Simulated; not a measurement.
# SiO2 (R32): the gap under strain at three levels, part 3 of 4

Wanted: gap changes of SiO2 (R32) under several strains (per length; ions relaxed at each).

A semilocal functional, HSE06 and G0W0, plane waves, PAW. Known limits of the many-body steps: not at the basis limit; coarse k mesh.

So far. Step 11 (Hydrostatic -4.0 %: LDA): The gap is direct, at Γ. The pressure of 9 GPa says that this functional would expand the cell; it is kept. Step 12 (Hydrostatic -4.0 %: G0W0): The gap on the mesh goes from 5.36 eV to 8.54 eV, a correction of +3.17 eV. Between the two edge states, bare exchange in place of the xc potential would open the gap by 10.40 eV, and correlation takes back 7.22 eV.

### 13. Hydrostatic -4.0 %: HSE06

This step: DFT, HSE06, plane waves, PAW; PAW set soft_1.

Contents of input.yaml:

```yaml
crystal:
  lattice:
    - [3.8165492125, 2.2034857152, 2.5118808781]
    - [-3.8165492125, 2.2034857152, 2.5118808781]
    - [0.0, -4.4069714304, 2.5118808781]
  atoms:
    - { symbol: Si, position: [0.7194585746, 0.2805414254, 0.5] }
    - { symbol: Si, position: [0.5, 0.7194585746, 0.2805414254] }
    - { symbol: Si, position: [0.2805414254, 0.5, 0.7194585746] }
    - { symbol: O, position: [0.3004558484, 0.6995441516, 0.5] }
    - { symbol: O, position: [0.5, 0.3004558484, 0.6995441516] }
    - { symbol: O, position: [0.6995441516, 0.5, 0.3004558484] }
    - { symbol: O, position: [0.0, 0.3125641929, 0.6874358071] }
    - { symbol: O, position: [0.6874358071, 0.0, 0.3125641929] }
    - { symbol: O, position: [0.3125641929, 0.6874358071, 0.0] }
kpoints:
  mp_grid: { grid: [4, 4, 4] }
  band_path:
    path:
      - [0.0, 0.0, 0.0]
      - [0.5, 0.0, 0.0]
      - [0.5, -0.5, 0.5]
      - [0.38325066, -0.61674934, 0.38325066]
      - [0.5, -0.5, 0.0]
      - [0.19162533, 0.19162533, 0.19162533]
    npoints: 1
hamiltonian:
  xc: hse06
  pseudopotentials: { kind: paw, paw: { folder: soft_1 } }
scf:
  occupations: { method: fixed }
  n_extra_bands: 7
output:
  eigenvalues: true
  write_density: true
  write_potential: true
  elf: true
  volumetric_format: npy
```

On the command line:

```bash
dft run input.yaml --threads 3 --pin off --max-ram 92160MiB --backend cuda --events-out ev --progress --plain --runs-dir out --devices 1 --max-vram 13GiB
```

Numbers of over 12 decimals in the logs are rounded to 6 here.

The program printed:

```text
[...]
GPUs: using 1 of 1 available (devices: 1).
[...]
GPU FFT provider: cuFFT
GPU libraries: cuBLAS 13.8.2, cuFFT 12.4.0, cuSOLVER 12.3.4
Crystal: 9 atoms, lattice volume = 126.745 Å³
Basis set: ecut = 420 eV, 2481 PW (Γ)
Bands: 31, of which v1, the nominal top of the filled ones, is band 24 counted from 1 (23 counted from 0)
Symmetry: 6 space group operations
[...]
k-points: 13 of 64 (time reversal used)
[...]
Fermi energy:    0.250709 eV
[...]
--- Band table (eV; the first three rows and the last of 13) ---
  k-point 0: bands = [... 20 lower, -1.1351, -0.4088, -0.4088, 0.2507, 7.6030, 10.8561, 11.8373, 11.8373, ... 3 higher]
  k-point 1: bands = [... 20 lower, -1.1052, -0.7500, -0.2919, 0.0458, 8.2127, 10.4987, 11.9579, 12.0078, ... 3 higher]
  k-point 2: bands = [... 20 lower, -1.1578, -1.0234, -0.2645, -0.0942, 9.2828, 9.8679, 11.3976, 11.9681, ... 3 higher]
  k-point 12: bands = [... 20 lower, -1.2279, -1.2279, -0.9957, -0.9957, 10.7153, 10.9615, 11.8634, 11.8634, ... 3 higher]
[key lines of the parts left out:]
Free energy (F): -5322.533495 eV
```

The job ended after 19 s (1 × NVIDIA H100 80GB HBM3 (shared by 6 runs) with 3 threads of AMD EPYC 7R13 (Zen 3), shared host; peak memory 1.3 GiB).

Numbers from this step:

```yaml
gap: 7.352 eV
valence_top_at: Γ
conduction_bottom_at: Γ
least_direct_gap: 7.352 eV
```

The gap stands +1.98 eV against LDA.

### 14. Uniaxial along z +0.5 %: relaxing the ions

This step: DFT, LDA, plane waves, PAW; PAW set soft_1.

The cell differs from the one that the last finished run ended in (a 5.073 → 5.290 Å, b 5.073 → 5.290 Å, c 5.073 → 5.290 Å).

Contents of input.yaml:

```yaml
crystal:
  lattice:
    - [3.9755720963, 2.29529762, 2.6296252943]
    - [-3.9755720963, 2.29529762, 2.6296252943]
    - [0.0, -4.59059524, 2.6296252943]
  atoms:
    - { symbol: Si, position: [0.7150947526, 0.2849052474, 0.5] }
    - { symbol: Si, position: [0.5, 0.7150947526, 0.2849052474] }
    - { symbol: Si, position: [0.2849052474, 0.5, 0.7150947526] }
    - { symbol: O, position: [0.3097447539, 0.6902552461, 0.5] }
    - { symbol: O, position: [0.5, 0.3097447539, 0.6902552461] }
    - { symbol: O, position: [0.6902552461, 0.5, 0.3097447539] }
    - { symbol: O, position: [0.0, 0.3350585944, 0.6649414056] }
    - { symbol: O, position: [0.6649414056, 0.0, 0.3350585944] }
    - { symbol: O, position: [0.3350585944, 0.6649414056, 0.0] }
kpoints:
  mp_grid: { grid: [4, 4, 4] }
hamiltonian:
  xc: lda
  pseudopotentials: { kind: paw, paw: { folder: soft_1 }, xc_functional: pbe }
scf:
  occupations: { method: fermi_dirac, width: 0.02 }
relax:
  f_tol: 0.01
output:
  write_density: true
  write_potential: true
  elf: true
  volumetric_format: npy
```

The program printed:

```text
GPUs: using 1 of 1 available (devices: 1).
[...]
GPU FFT provider: cuFFT
GPU libraries: cuBLAS 13.8.2, cuFFT 12.4.0, cuSOLVER 12.3.4
Crystal: 9 atoms, lattice volume = 143.974 Å³
Basis set: ecut = 420 eV, 2799 PW (Γ)
Bands: 33, of which v1, the nominal top of the filled ones, is band 24 counted from 1 (23 counted from 0)
Symmetry: 6 space group operations
[...]
k-points: 13 of 64 (time reversal used)
[...]
- { symbol: Si, position: [0.715365, 0.284635, 0.5] }
    - { symbol: Si, position: [0.500000, 0.715365, 0.284635] }
    - { symbol: Si, position: [0.284635, 0.5, 0.715365] }
    - { symbol: O, position: [0.309846, 0.690154, 0.5] }
    - { symbol: O, position: [0.5, 0.309846, 0.690154] }
    - { symbol: O, position: [0.690154, 0.500000, 0.309846] }
    - { symbol: O, position: [5.551115123125783e-17, 0.335632, 0.664368] }
    - { symbol: O, position: [0.664368, 5.551115123125783e-17, 0.335632] }
    - { symbol: O, position: [0.335632, 0.664368, 0.0] }
[key lines of the parts left out:]
SCF converged after 4 iterations
Free energy (F): -5167.799506 eV
Fermi energy:    2.734109 eV
```

Elapsed: 6.8 s, on 1 × NVIDIA H100 80GB HBM3 (shared by 6 runs) with 3 threads; peak memory 0.95 GiB; 8.1 s of CPU time.

No atom moved by 0.005 Å in the relaxation.

### 15. Uniaxial along z +0.5 %: LDA

Contents of input.yaml:

```yaml
crystal:
  lattice:
    - [3.9755720963, 2.29529762, 2.6296252943]
    - [-3.9755720963, 2.29529762, 2.6296252943]
    - [0.0, -4.59059524, 2.6296252943]
  atoms:
    - { symbol: Si, position: [0.7153651512, 0.2846348488, 0.5] }
    - { symbol: Si, position: [0.5, 0.7153651512, 0.2846348488] }
    - { symbol: Si, position: [0.2846348488, 0.5, 0.7153651512] }
    - { symbol: O, position: [0.30984625, 0.69015375, 0.5] }
    - { symbol: O, position: [0.5, 0.30984625, 0.69015375] }
    - { symbol: O, position: [0.69015375, 0.5, 0.30984625] }
    - { symbol: O, position: [0.0, 0.3356318045, 0.6643681955] }
    - { symbol: O, position: [0.6643681955, 0.0, 0.3356318045] }
    - { symbol: O, position: [0.3356318045, 0.6643681955, 0.0] }
kpoints:
  mp_grid: { grid: [4, 4, 4] }
  band_path:
    path:
      - [0.0, 0.0, 0.0]
      - [0.5, 0.0, 0.0]
      - [0.5, -0.5, 0.5]
      - [0.38325066, -0.61674934, 0.38325066]
      - [0.5, -0.5, 0.0]
      - [0.19162533, 0.19162533, 0.19162533]
    npoints: 1
hamiltonian:
  xc: lda
  pseudopotentials: { kind: paw, paw: { folder: soft_1 }, xc_functional: pbe }
scf:
  occupations: { method: fermi_dirac, width: 0.02 }
  n_extra_bands: 7
output:
  eigenvalues: true
  forces: true
  stress: true
```

The program printed:

```text
[...]
GPUs: using 1 of 1 available (devices: 1).
[...]
GPU FFT provider: cuFFT
GPU libraries: cuBLAS 13.8.2, cuFFT 12.4.0, cuSOLVER 12.3.4
Crystal: 9 atoms, lattice volume = 143.974 Å³
Basis set: ecut = 420 eV, 2799 PW (Γ)
Bands: 31, of which v1, the nominal top of the filled ones, is band 24 counted from 1 (23 counted from 0)
Symmetry: 6 space group operations
[...]
k-point 0: bands = [... 20 lower, -0.8749, -0.4030, -0.4030, -0.0867, 5.4973, 9.0021, 9.0306, 9.2633, ... 3 higher]
  k-point 1: bands = [... 20 lower, -0.8738, -0.7149, -0.2605, -0.1513, 6.0525, 8.5376, 8.9185, 9.4322, ... 3 higher]
  k-point 2: bands = [... 20 lower, -0.9048, -0.8332, -0.3392, -0.0869, 7.1190, 7.5765, 8.6605, 9.4047, ... 3 higher]
  k-point 12: bands = [... 20 lower, -1.0307, -1.0232, -0.8201, -0.8201, 8.4960, 8.9284, 9.2379, 9.2379, ... 3 higher]
[key lines of the parts left out:]
SCF converged after 9 iterations
Free energy (F): -5167.799506 eV
Fermi energy:    2.734159 eV
P = ⅓ Tr σ = -1.4178 GPa (-14.178 kbar)
```

Run time: 6 s. Hardware: 1 × NVIDIA H100 80GB HBM3 (shared by 6 runs) with 3 threads; peak memory 0.91 GiB; 3.7 s of CPU time.

Numbers from this step:

```yaml
pressure: -1.418 GPa
gap: 5.521 eV
valence_top_at: k = (0.192, 0.192, 0.192)
conduction_bottom_at: Γ
least_direct_gap: 5.584 eV
```

The gap is indirect, with the least direct gap 0.06 eV higher.

### 16. Uniaxial along z +0.5 %: G0W0

This step: G0W0 on LDA, plane waves, PAW; PAW set soft_1.

input.yaml, the sections that differ from step 15:

```yaml
kpoints:
  mp_grid: { grid: [2, 2, 2] }
scf:
  occupations: { method: fixed }
gw:
  n_empty_bands: 538
  ecut_chi: 140
  qp_bands: [v3, c3]
  qp_kpoints: band_edges
  screening: { model: contour_deformation }
# crystal, hamiltonian: as in step 15
# output: removed
```

The program printed:

```text
GPUs: using 1 of 1 available (devices: 1).
[...]
GPU FFT provider: cuFFT
GPU libraries: cuBLAS 13.8.2, cuFFT 12.4.0, cuSOLVER 12.3.4
Crystal: 9 atoms, lattice volume = 143.974 Å³
Basis set: ecut = 420 eV, 2799 PW (Γ)
Bands: 33, of which v1, the nominal top of the filled ones, is band 24 counted from 1 (23 counted from 0)
Symmetry: 6 space group operations
[...]
k-points: 4 of 8
[...]
1    23     -0.3344   -26.5159     4.0467   -20.6330  0.8033    -2.2009    -2.1704  root
[...]
3    24     -0.8158   -25.9722     4.0408   -20.0435  0.8023    -2.7373    -2.7036  root
     3    25      8.4975    -3.9344    -2.7670    -7.9981  0.8790     9.8044     9.7941  root
     3    26      8.9303    -5.5333    -3.0973   -10.2526  0.8654    10.5699    10.5523  root
     3    27      9.2401    -8.6419    -4.0370   -14.8558  0.8478    11.4524    11.4169  root
[key lines of the parts left out:]
SCF converged after 9 iterations
Free energy (F): -5167.771335 eV
Fermi energy:    -0.081649 eV
```

Elapsed: 12 s, on 1 × NVIDIA H100 80GB HBM3 (shared by 6 runs) with 3 threads; peak memory 1.3 GiB.

Numbers from this step:

```yaml
bands_summed: 562
rpa_eps_infinity_on_this_mesh_eigenvalues: 2.068, 2.068, 2.126
plane_waves_in_the_screening_matrix: 539
g0w0_gap_on_the_mesh: 8.819 eV
k_of_the_valence_top: 0, 0, 0
k_of_the_conduction_bottom: 0, 0, 0
starting_gap_on_the_mesh: 5.580 eV
least_direct_g0w0_gap_on_the_computed_points: 8.819 eV
```

The gap on the mesh goes from 5.58 eV to 8.82 eV, a correction of +3.24 eV. Between the two edge states, bare exchange in place of the xc potential would open the gap by 10.28 eV, and correlation takes back 7.04 eV. The start differs from the 5.52 eV found before because this mesh misses an edge.

### 17. Uniaxial along z +0.5 %: HSE06

This step: DFT, HSE06, plane waves, PAW; PAW set soft_1.

input.yaml, as its differences from that of step 16:

```diff
@@ -16,13 +16,19 @@
 kpoints:
-  mp_grid: { grid: [2, 2, 2] }
+  mp_grid: { grid: [4, 4, 4] }
+  band_path:
+    path:
+      - [0.0, 0.0, 0.0]
+      - [0.5, 0.0, 0.0]
+      - [0.5, -0.5, 0.5]
+      - [0.38325066, -0.61674934, 0.38325066]
+      - [0.5, -0.5, 0.0]
+      - [0.19162533, 0.19162533, 0.19162533]
+    npoints: 1
 hamiltonian:
-  xc: lda
-  pseudopotentials: { kind: paw, paw: { folder: soft_1 }, xc_functional: pbe }
+  xc: hse06
+  pseudopotentials: { kind: paw, paw: { folder: soft_1 } }
 scf:
   occupations: { method: fixed }
-gw:
-  n_empty_bands: 538
-  ecut_chi: 140
-  qp_bands: [v3, c3]
-  qp_kpoints: band_edges
-  screening: { model: contour_deformation }
+  n_extra_bands: 7
+output:
+  eigenvalues: true
```

The program printed:

```text
[...]
GPUs: using 1 of 1 available (devices: 1).
[...]
GPU FFT provider: cuFFT
GPU libraries: cuBLAS 13.8.2, cuFFT 12.4.0, cuSOLVER 12.3.4
Crystal: 9 atoms, lattice volume = 143.974 Å³
Basis set: ecut = 420 eV, 2799 PW (Γ)
Bands: 31, of which v1, the nominal top of the filled ones, is band 24 counted from 1 (23 counted from 0)
Symmetry: 6 space group operations
[...]
k-points: 13 of 64 (time reversal used)
[...]
Fermi energy:    -1.061062 eV
[...]
--- Band table (eV; the first three rows and the last of 13) ---
  k-point 0: bands = [... 20 lower, -1.9269, -1.4126, -1.4126, -1.0809, 6.4137, 10.0608, 10.2669, 10.5472, ... 3 higher]
  k-point 1: bands = [... 20 lower, -1.9200, -1.7342, -1.2688, -1.1525, 6.9816, 9.5579, 10.1483, 10.6870, ... 3 higher]
  k-point 2: bands = [... 20 lower, -1.9478, -1.8751, -1.3578, -1.0883, 8.1572, 8.4587, 9.8577, 10.6202, ... 3 higher]
  k-point 12: bands = [... 20 lower, -2.0738, -2.0297, -1.8547, -1.8547, 9.3597, 9.9669, 10.5072, 10.5072, ... 3 higher]
[key lines of the parts left out:]
Free energy (F): -5323.083181 eV
```

Run time: 24 s. Hardware: 1 × NVIDIA H100 80GB HBM3 (shared by 6 runs) with 3 threads; peak memory 1.3 GiB.

This step gave:

```
gap                  : 7.438 eV
valence top at       : k = (0.192, 0.192, 0.192)
conduction bottom at : Γ
least direct gap     : 7.495 eV
```

The gap stands +1.92 eV against LDA.

### 18. Biaxial in xy -3.0 %: relaxing the ions

This step: DFT, LDA, plane waves, PAW; PAW set soft_1.

The cell differs from the one that the last finished run ended in (a 5.290 → 5.165 Å, b 5.290 → 5.165 Å, c 5.290 → 5.165 Å, α 97.4 → 96.6°, β 97.4 → 96.6°, γ 97.4 → 96.6°).

Contents of input.yaml:

```yaml
crystal:
  lattice:
    - [3.8563049334, 2.2264386914, 2.6165425814]
    - [-3.8563049334, 2.2264386914, 2.6165425814]
    - [0.0, -4.4528773828, 2.6165425814]
  atoms:
    - { symbol: Si, position: [0.7150947526, 0.2849052474, 0.5] }
    - { symbol: Si, position: [0.5, 0.7150947526, 0.2849052474] }
    - { symbol: Si, position: [0.2849052474, 0.5, 0.7150947526] }
    - { symbol: O, position: [0.3097447539, 0.6902552461, 0.5] }
    - { symbol: O, position: [0.5, 0.3097447539, 0.6902552461] }
    - { symbol: O, position: [0.6902552461, 0.5, 0.3097447539] }
    - { symbol: O, position: [0.0, 0.3350585944, 0.6649414056] }
    - { symbol: O, position: [0.6649414056, 0.0, 0.3350585944] }
    - { symbol: O, position: [0.3350585944, 0.6649414056, 0.0] }
kpoints:
  mp_grid: { grid: [4, 4, 4] }
hamiltonian:
  xc: lda
  pseudopotentials: { kind: paw, paw: { folder: soft_1 }, xc_functional: pbe }
scf:
  occupations: { method: fermi_dirac, width: 0.02 }
relax:
  f_tol: 0.01
```

The program printed:

```text
GPUs: using 1 of 1 available (devices: 1).
[...]
GPU FFT provider: cuFFT
GPU libraries: cuBLAS 13.8.2, cuFFT 12.4.0, cuSOLVER 12.3.4
Crystal: 9 atoms, lattice volume = 134.791 Å³
Basis set: ecut = 420 eV, 2643 PW (Γ)
Bands: 33, of which v1, the nominal top of the filled ones, is band 24 counted from 1 (23 counted from 0)
Symmetry: 6 space group operations
[...]
k-points: 13 of 64 (time reversal used)
[...]
atoms:
    - { symbol: Si, position: [0.719257, 0.280743, 0.500000] }
    - { symbol: Si, position: [0.500000, 0.719257, 0.280743] }
    - { symbol: Si, position: [0.280743, 0.500000, 0.719257] }
    - { symbol: O, position: [0.302877, 0.697123, 0.500000] }
    - { symbol: O, position: [0.5, 0.302877, 0.697123] }
    - { symbol: O, position: [0.697123, 0.5, 0.302877] }
    - { symbol: O, position: [0.0, 0.324475, 0.675525] }
    - { symbol: O, position: [0.675525, -5.551115123125783e-17, 0.324475] }
    - { symbol: O, position: [0.324475, 0.675525, 0.0] }
[key lines of the parts left out:]
SCF converged after 4 iterations
Free energy (F): -5167.752616 eV
Fermi energy:    3.314172 eV
```

Wall time 9.6 s (1 × NVIDIA H100 80GB HBM3 (shared by 6 runs) with 3 threads); peak memory 0.92 GiB.

The steps of the relaxation:

| step | energy less that of the first step (eV) | largest force component (eV/Å) |
| --- | --- | --- |
| 1 | 0.0000 | 1.5782 |
| 2 | -0.1297 | 0.9496 |
| 3 | -0.2337 | 0.3017 |
| 4 | -0.2430 | 0.0566 |
| 5 | -0.2434 | 0.0112 |
| 6 | -0.2434 | 0.0036 |

The run keeps the 6 symmetry operations that it works with, so distortions that break them were not tested.

The atoms that moved most (Å):

| atom | dx | dy | dz | length |
| --- | --- | --- | --- | --- |
| O8 | 0.041 | 0.071 | 0.000 | 0.082 |
| O9 | -0.082 | 0.000 | 0.000 | 0.082 |
| O7 | 0.041 | -0.071 | 0.000 | 0.082 |
| O5 | 0.026 | -0.046 | 0.000 | 0.053 |
| O6 | 0.026 | 0.046 | 0.000 | 0.053 |
| O4 | -0.053 | 0.000 | 0.000 | 0.053 |
| Si1 | 0.032 | 0.000 | 0.000 | 0.032 |
| Si2 | -0.016 | 0.028 | 0.000 | 0.032 |

### 19. Biaxial in xy -3.0 %: LDA

Contents of input.yaml:

```yaml
crystal:
  lattice:
    - [3.8563049334, 2.2264386914, 2.6165425814]
    - [-3.8563049334, 2.2264386914, 2.6165425814]
    - [0.0, -4.4528773828, 2.6165425814]
  atoms:
    - { symbol: Si, position: [0.7192567484, 0.2807432516, 0.5] }
    - { symbol: Si, position: [0.5, 0.7192567484, 0.2807432516] }
    - { symbol: Si, position: [0.2807432516, 0.5, 0.7192567484] }
    - { symbol: O, position: [0.3028774819, 0.6971225181, 0.5] }
    - { symbol: O, position: [0.5, 0.3028774819, 0.6971225181] }
    - { symbol: O, position: [0.6971225181, 0.5, 0.3028774819] }
    - { symbol: O, position: [0.0, 0.3244751204, 0.6755248796] }
    - { symbol: O, position: [0.6755248796, 0.0, 0.3244751204] }
    - { symbol: O, position: [0.3244751204, 0.6755248796, 0.0] }
kpoints:
  mp_grid: { grid: [4, 4, 4] }
  band_path:
    path:
      - [0.0, 0.0, 0.0]
      - [0.5, 0.0, 0.0]
      - [0.5, -0.5, 0.5]
      - [0.38325066, -0.61674934, 0.38325066]
      - [0.5, -0.5, 0.0]
      - [0.19162533, 0.19162533, 0.19162533]
    npoints: 1
hamiltonian:
  xc: lda
  pseudopotentials: { kind: paw, paw: { folder: soft_1 }, xc_functional: pbe }
scf:
  occupations: { method: fermi_dirac, width: 0.02 }
  n_extra_bands: 7
output:
  eigenvalues: true
  forces: true
  stress: true
```

The program printed:

```text
[...]
GPUs: using 1 of 1 available (devices: 1).
[...]
GPU FFT provider: cuFFT
GPU libraries: cuBLAS 13.8.2, cuFFT 12.4.0, cuSOLVER 12.3.4
Crystal: 9 atoms, lattice volume = 134.791 Å³
Basis set: ecut = 420 eV, 2643 PW (Γ)
Bands: 31, of which v1, the nominal top of the filled ones, is band 24 counted from 1 (23 counted from 0)
Symmetry: 6 space group operations
[...]
k-point 0: bands = [... 20 lower, -0.4678, 0.1439, 0.1439, 0.5375, 6.0896, 9.3809, 9.8539, 10.0491, ... 3 higher]
  k-point 1: bands = [... 20 lower, -0.4565, -0.1788, 0.2675, 0.4210, 6.6679, 8.9624, 9.8123, 10.2251, ... 3 higher]
  k-point 2: bands = [... 20 lower, -0.5050, -0.3620, 0.2227, 0.4261, 7.7315, 8.2297, 9.3361, 10.1846, ... 3 higher]
  k-point 12: bands = [... 20 lower, -0.6511, -0.6237, -0.3476, -0.3476, 9.1161, 9.4302, 10.0006, 10.0006, ... 3 higher]
[key lines of the parts left out:]
SCF converged after 9 iterations
Free energy (F): -5167.752616 eV
Fermi energy:    3.314108 eV
P = ⅓ Tr σ = 2.6863 GPa (26.863 kbar)
```

It took 3.5 s on 1 × NVIDIA H100 80GB HBM3 (shared by 6 runs) with 3 threads; peak memory 0.92 GiB.

This step gave:

| Property | Result |
| --- | --- |
| pressure | 2.686 GPa |
| gap | 5.552 eV |
| valence top at | Γ |
| conduction bottom at | Γ |
| least direct gap | 5.552 eV |

The gap is direct, at Γ.

[end of part 3 of 4]

[Paths, hosts, dates, memory and timing lines, banners, echoed tables and standing remarks are left out of the program output.]

[Logs are printed without paths, hosts, clocks, repeated set-up lines and the standing remarks that a program may print on its own settings, such as how far it seeks lower states.]

[Runs of the session that timed out or met a known fault of the program may be left out.]

[Cells called generated may have been cut or substituted from an entry of the Crystallography Open Database or the Materials Project.]

[Hosts, paths, dates, database ids (printed as entryN), source tags and the programs' standing remarks are cut or masked in the printed files.]
